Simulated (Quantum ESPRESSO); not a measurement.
## KF (Carobbiite): pressure against volume, fitted and tested on a withheld row

System: KF (Carobbiite), 1 K and 1 F in the cell, space group Fm-3m. From the study “KF (Carobbiite): the LO frequency by hand”.

Method: DFT LDA, scalar-relativistic, plane waves, PseudoDojo norm-conserving pseudopotentials (Quantum ESPRESSO 7.5). Settings shared by all rows: cutoff 92 Ry, 8×8×8 k-mesh, fixed occupations, SCF threshold 1.00e-12 Ry.

Each row is one run; the cell is scaled evenly and the fractional positions agree within 0.0002.

The table, with one value held back (times on 4 MPI ranks of Arm Neoverse V1, shared host):

```tsv
volume (Å³/atom)	pressure (GPa)	time
16.127	3.166	7.9 s
16.641	?	7.4 s
17.156	-0.007	7.7 s
17.671	-1.211	8 s
18.186	-2.217	7.6 s
```

**Question.** Fit the rows given and predict the pressure at volume = 16.641 Å³/atom.

**Law.** The bulk modulus is B = −dP/d ln V, and it changes with volume, so the pressure is fitted as a parabola in u = ln(V/17.156). In symbols, P = c0 + c1 u + c2 u², with pressure in GPa.

**Fit.** Least squares on 4 rows gives c0 = -0.0019143, c1 = -44.379 and c2 = 110.34.

```tsv
volume (Å³/atom)	u	computed	fit	computed − fit
16.127	-0.061853	3.166	3.1652	0.0008
17.156	0	-0.007	-0.0019	-0.0051
17.671	0.029577	-1.211	-1.2180	0.0070
18.186	0.058304	-2.217	-2.2143	-0.0027
```

At V = 17.156, where u = 0, the slope gives B = −dP/d ln V = 44.4 GPa. The fit crosses zero pressure at u = -4.3e-5, V = 17.16 Å³/atom.

**Prediction.** At volume = 16.641 Å³/atom, u = -0.030478, so the law predicts 1.4532 GPa. The computed value is 1.437 GPa, 0.0162 below the prediction (1.1 % of it). The row lies between fitted rows, so this is an interpolation.

[Host names and launcher messages were left out of these logs when they were recorded.]

[Logs are printed without paths, hosts, clocks, repeated set-up lines and the standing remarks that a program may print on its own settings, such as how far it seeks lower states.]

[Hosts, paths, dates, database ids (printed as entryN), source tags and the programs' standing remarks are cut or masked in the printed files.]
